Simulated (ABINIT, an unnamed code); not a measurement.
# Excitons of Rb2LiAlF6 (Fm-3m): kernels and approximations, part 2 of 2

Wanted: excitons and ε₂ of Rb2LiAlF6 (Fm-3m), with cost.

ABINIT 10.8.3 and the unnamed code; PBEsol and many-body steps on it, plane waves. Known limits of the many-body steps: not at the basis limit; no spin-orbit coupling; coarse k mesh; bindings not settled in the k mesh.

So far. Step 7 (Beyond Tamm-Dancoff): The lowest state lies at 9.190 eV, 1.841 eV under the direct gap. Step 8 (Dielectric constant by perturbation theory): The field response gives a mean ε∞ of 2.17, which the model screening below takes as its input.

## Step 10: Empty states on the mesh, 4×4×4 mesh, 55 bands

This step: DFT, PBEsol, plane waves, norm-conserving pseudopotentials.

File run.abi:

```
acell 3*1.0 Angstrom
rprim 
  0.000000000000 4.113943000000 4.113943000000
  4.113943000000 0.000000000000 4.113943000000
  4.113943000000 4.113943000000 -0.000000000000
ntypat 4
znucl 37 3 13 9
natom 10
typat 1 1 2 3 4 4 4 4 4 4
xred 
  0.750000000000 0.750000000000 0.750000000000
  0.250000000000 0.250000000000 0.250000000000
  0.500000000000 0.500000000000 0.500000000000
  0.000000000000 -0.000000000000 -0.000000000000
  0.774175000000 0.225825000000 0.225825000000
  0.225825000000 0.225825000000 0.774175000000
  0.225825000000 0.774175000000 0.774175000000
  0.225825000000 0.774175000000 0.225825000000
  0.774175000000 0.225825000000 0.774175000000
  0.774175000000 0.774175000000 0.225825000000
pp_dirpath "pseudos"
pseudos "Rb.upf, Li.upf, Al.upf, F.upf"
ecut 36
ngkpt 4 4 4
nshiftk 1
shiftk 0.11 0.21 0.31
kptopt 3
chksymbreak 0
iscf -2
irdden 1
istwfk *1
nband 55
nbdbuf 4
tolwfr 1e-09
nstep 60
prtvol 0
indata_prefix "in"
outdata_prefix "out"
tmpdata_prefix "tmp"
```

Started as:

```
$ OMP_NUM_THREADS=1 mpirun -n 4 abinit run.abi > log
```

This step gave:

```yaml
gap: 7.164 eV
k_of_the_valence_top: 0.0275, 0.0525, 0.0775
k_of_the_conduction_bottom: 0.0275, 0.0525, 0.0775
least_direct_gap: 7.164 eV
k_points_computed: 64
lowest_point_of_the_top_converged_band_above_the_valence_top: 15.29 eV
```

On this mesh the gap is 7.164 eV.

## Step 11: Denser, shifted k mesh (4×4×4)

This step: Bethe-Salpeter equation on PBEsol with a scissors shift, plane waves, norm-conserving pseudopotentials.

run.abi: that of step 10 with these lines changed.

```diff
@@ -28,10 +28,23 @@
 chksymbreak 0
-iscf -2
+istwfk *1
+occopt 1
+irdwfk 1
+optdriver 99
+bs_calctype 1
+mbpt_sciss 3.925 eV
+bs_loband 21
+nband 41
+bs_exchange_term 1
+bs_coulomb_term 21
+bs_coupling 0
+bs_algorithm 2
+bs_freq_mesh 0 17 0.1 eV
+zcut 0.15 eV
+ecuteps 3
+ecutwfn 18
+inclvkb 2
+mdf_epsinf 2.17
 irdden 1
-istwfk *1
-nband 55
-nbdbuf 4
-tolwfr 1e-09
-nstep 60
-prtvol 0
+bs_haydock_niter 300
+bs_haydock_tol -0.02 0
 indata_prefix "in"
```

Elapsed: 28 min, on 4 MPI ranks; peak memory 3.9 GiB.

Numbers from this step:

```
direct gap of the transition levels : 11.09 eV
transitions in the window           : 6656
Coulomb term of one mesh cell       : 0.9093 eV
```

The ε₂ has structure finer than the step of the table below, so its rows give means over 0.5 eV, whole bins alone (the curve runs from 0 to 16.9 eV). Peaks (eV: height): BSE 10.00: 5.64; no electron-hole interaction 15.10: 2.05; Kohn-Sham, no shift 11.20: 2.05.

Mean over the three Cartesian directions of q; broadening 0.15 eV; transition window only. Limits: finite bands, cutoff and mesh; no spin-orbit coupling; exciton not shown settled in the k mesh. ε₂ against photon energy; means over each step:

| photon energy (eV) | BSE | no electron-hole interaction | Kohn-Sham, no shift |
| --- | --- | --- | --- |
| 0.5 | 4.6e-4 | 2.2e-4 | 5.6e-4 |
| 1.0 | 9.0e-4 | 4.2e-4 | 0.00114 |
| 1.5 | 0.00140 | 6.4e-4 | 0.00174 |
| 2.0 | 0.00192 | 8.7e-4 | 0.00243 |
| 2.5 | 0.00252 | 0.00113 | 0.00318 |
| 3.0 | 0.00318 | 0.00137 | 0.00404 |
| 3.5 | 0.00395 | 0.00166 | 0.00511 |
| 4.0 | 0.00490 | 0.00196 | 0.00640 |
| 4.5 | 0.00599 | 0.00233 | 0.00811 |
| 5.0 | 0.00741 | 0.00272 | 0.0104 |
| 5.5 | 0.00923 | 0.00320 | 0.0136 |
| 6.0 | 0.0117 | 0.00374 | 0.0187 |
| 6.5 | 0.0151 | 0.00441 | 0.0280 |
| 7.0 | 0.0201 | 0.00522 | 0.0563 |
| 7.5 | 0.0281 | 0.00622 | 0.191 |
| 8.0 | 0.0421 | 0.00750 | 0.443 |
| 8.5 | 0.0711 | 0.00916 | 0.604 |
| 9.0 | 0.151 | 0.0115 | 0.650 |
| 9.5 | 0.606 | 0.0149 | 1.03 |
| 10.0 | 3.49 | 0.0203 | 1.29 |
| 10.5 | 1.17 | 0.0308 | 1.65 |
| 11.0 | 0.954 | 0.0680 | 1.95 |
| 11.5 | 1.17 | 0.214 | 1.75 |
| 12.0 | 0.877 | 0.498 | 1.08 |
| 12.5 | 0.891 | 0.594 | 0.811 |
| 13.0 | 0.880 | 0.699 | 0.692 |
| 13.5 | 0.645 | 1.08 | 0.320 |
| 14.0 | 0.458 | 1.33 | 0.194 |
| 14.5 | 0.353 | 1.72 | 0.0690 |
| 15.0 | 0.319 | 1.96 | 0.0308 |
| 15.5 | 0.324 | 1.66 | 0.0201 |
| 16.0 | 0.240 | 1.00 | 0.0149 |
| 16.5 | 0.110 | 0.807 | 0.0116 |

## Step 12: The runs together

Times are wall times on 4 MPI ranks of Intel Xeon Platinum 8488C (Sapphire Rapids), shared host, good to a factor of about two.

| run | mesh | transitions | broadening (eV) | direct gap (eV) | lowest state (eV) | binding (eV) | mesh cell's term (eV) | tallest peak (eV) | height | time |
| --- | --- | --- | --- | --- | --- | --- | --- | --- | --- | --- |
| excitons | 2×2×2 | 1008 | 0.15 | 11.031 | 9.185 | 1.846 | 1.908 | 11.10 | 5.10 | 58 s |
| triplet (no exchange term) | 2×2×2 | 816 | 0.15 | 11.031 | 9.141 | 1.890 | 1.908 | - | - | 40 s |
| beyond Tamm-Dancoff | 2×2×2 | 816 | 0.15 | 11.031 | 9.190 | 1.841 | 1.908 | 11.10 | 4.56 | 78 s |
| model screening | 2×2×2 | 1008 | 0.15 | 11.031 | - | - | 1.819 | 11.20 | 5.14 | 54 s |
| denser, shifted k mesh (4×4×4) | 4×4×4 | 6656 | 0.15 | 11.090 | - | - | 0.909 | 10.00 | 5.64 | 28 min |

## Step 13: What came out

| Property | Result |
| --- | --- |
| excitons | lowest state 9.185 eV (not settled in the k mesh) |
| triplet (no exchange term) | lowest state 9.141 eV (not settled in the k mesh) |
| beyond Tamm-Dancoff | lowest state 9.190 eV (not settled in the k mesh) |
| model screening | tallest peak 11.2 eV |
| denser, shifted k mesh (4×4×4) | tallest peak 10.0 eV |

**Reading.** On the 2×2×2 mesh the lowest exciton lies at 9.185 eV, 1.846 eV below the direct gap; one cell of the mesh carries a screened Coulomb term of 1.91 eV, so this binding is not shown settled. That state is dark or weak; the first strong one lies at 9.523 eV. Bindings below are those of the lowest state. Triplet (no exchange term), against «excitons (2×2×2)»: the lowest state moves by −0.045 eV (keys changed: bs_loband, nband, bs_exchange_term and bs_freq_mesh). Triplets are dark. Beyond Tamm-Dancoff, against «excitons (2×2×2)»: the lowest state stays within 0.01 eV (keys changed: bs_loband, nband, bs_coupling and bs_freq_mesh). Model screening, against «excitons (2×2×2)»: the tallest peak goes from 11.10 eV to 11.20 eV (keys changed: bs_coulomb_term, bs_algorithm, irdscr, mdf_epsinf, irdden, bs_haydock_niter and bs_haydock_tol). Denser, shifted k mesh (4×4×4), against «model screening (2×2×2)»: the tallest peak goes from 11.20 eV to 10.00 eV (keys changed: ngkpt, shiftk, kptopt, bs_loband, nband, ecuteps and the band window). For «beyond Tamm-Dancoff» the program prints the energy to 0.01 eV alone, so further digits and smaller shifts mean nothing. A rigid shift treats all transitions alike. In the G0W0 table the openings from the upper filled bands to the empty bands at the same k run from +3.92 to +4.27 eV (median +4.27), where the shift is +3.92 eV, so peaks stand off by such differences. Lines within a few meV of each other can be one level split by numerical noise, or distinct levels. Screening is static and electronic alone, and only transitions inside the band window count. The 2×2×2 mesh is coarse for this cell, which bears on the long-range parts of exchange and screening. The many-body steps are scalar-relativistic: spin-orbit coupling is not in them.

[Paths, hosts, dates, memory and timing lines, banners, echoed tables and standing remarks are left out of the program output.]

[Logs are printed without paths, hosts, clocks, repeated set-up lines and the standing remarks that a program may print on its own settings, such as how far it seeks lower states.]

[Runs of the session that timed out or met a known fault of the program may be left out.]

[Hosts, paths, dates, database ids (printed as entryN), source tags and the programs' standing remarks are cut or masked in the printed files.]

[G0W0 gaps are taken among the corrected bands and points alone; a level outside them can change the order at an edge.]

[Where the unnamed code stands beside ABINIT at settings called matched, ABINIT's density can come from a denser mesh and the files from another edition; pairs whose starting gaps differed by over 0.03 eV were left out, so agreement reads better than it is.]
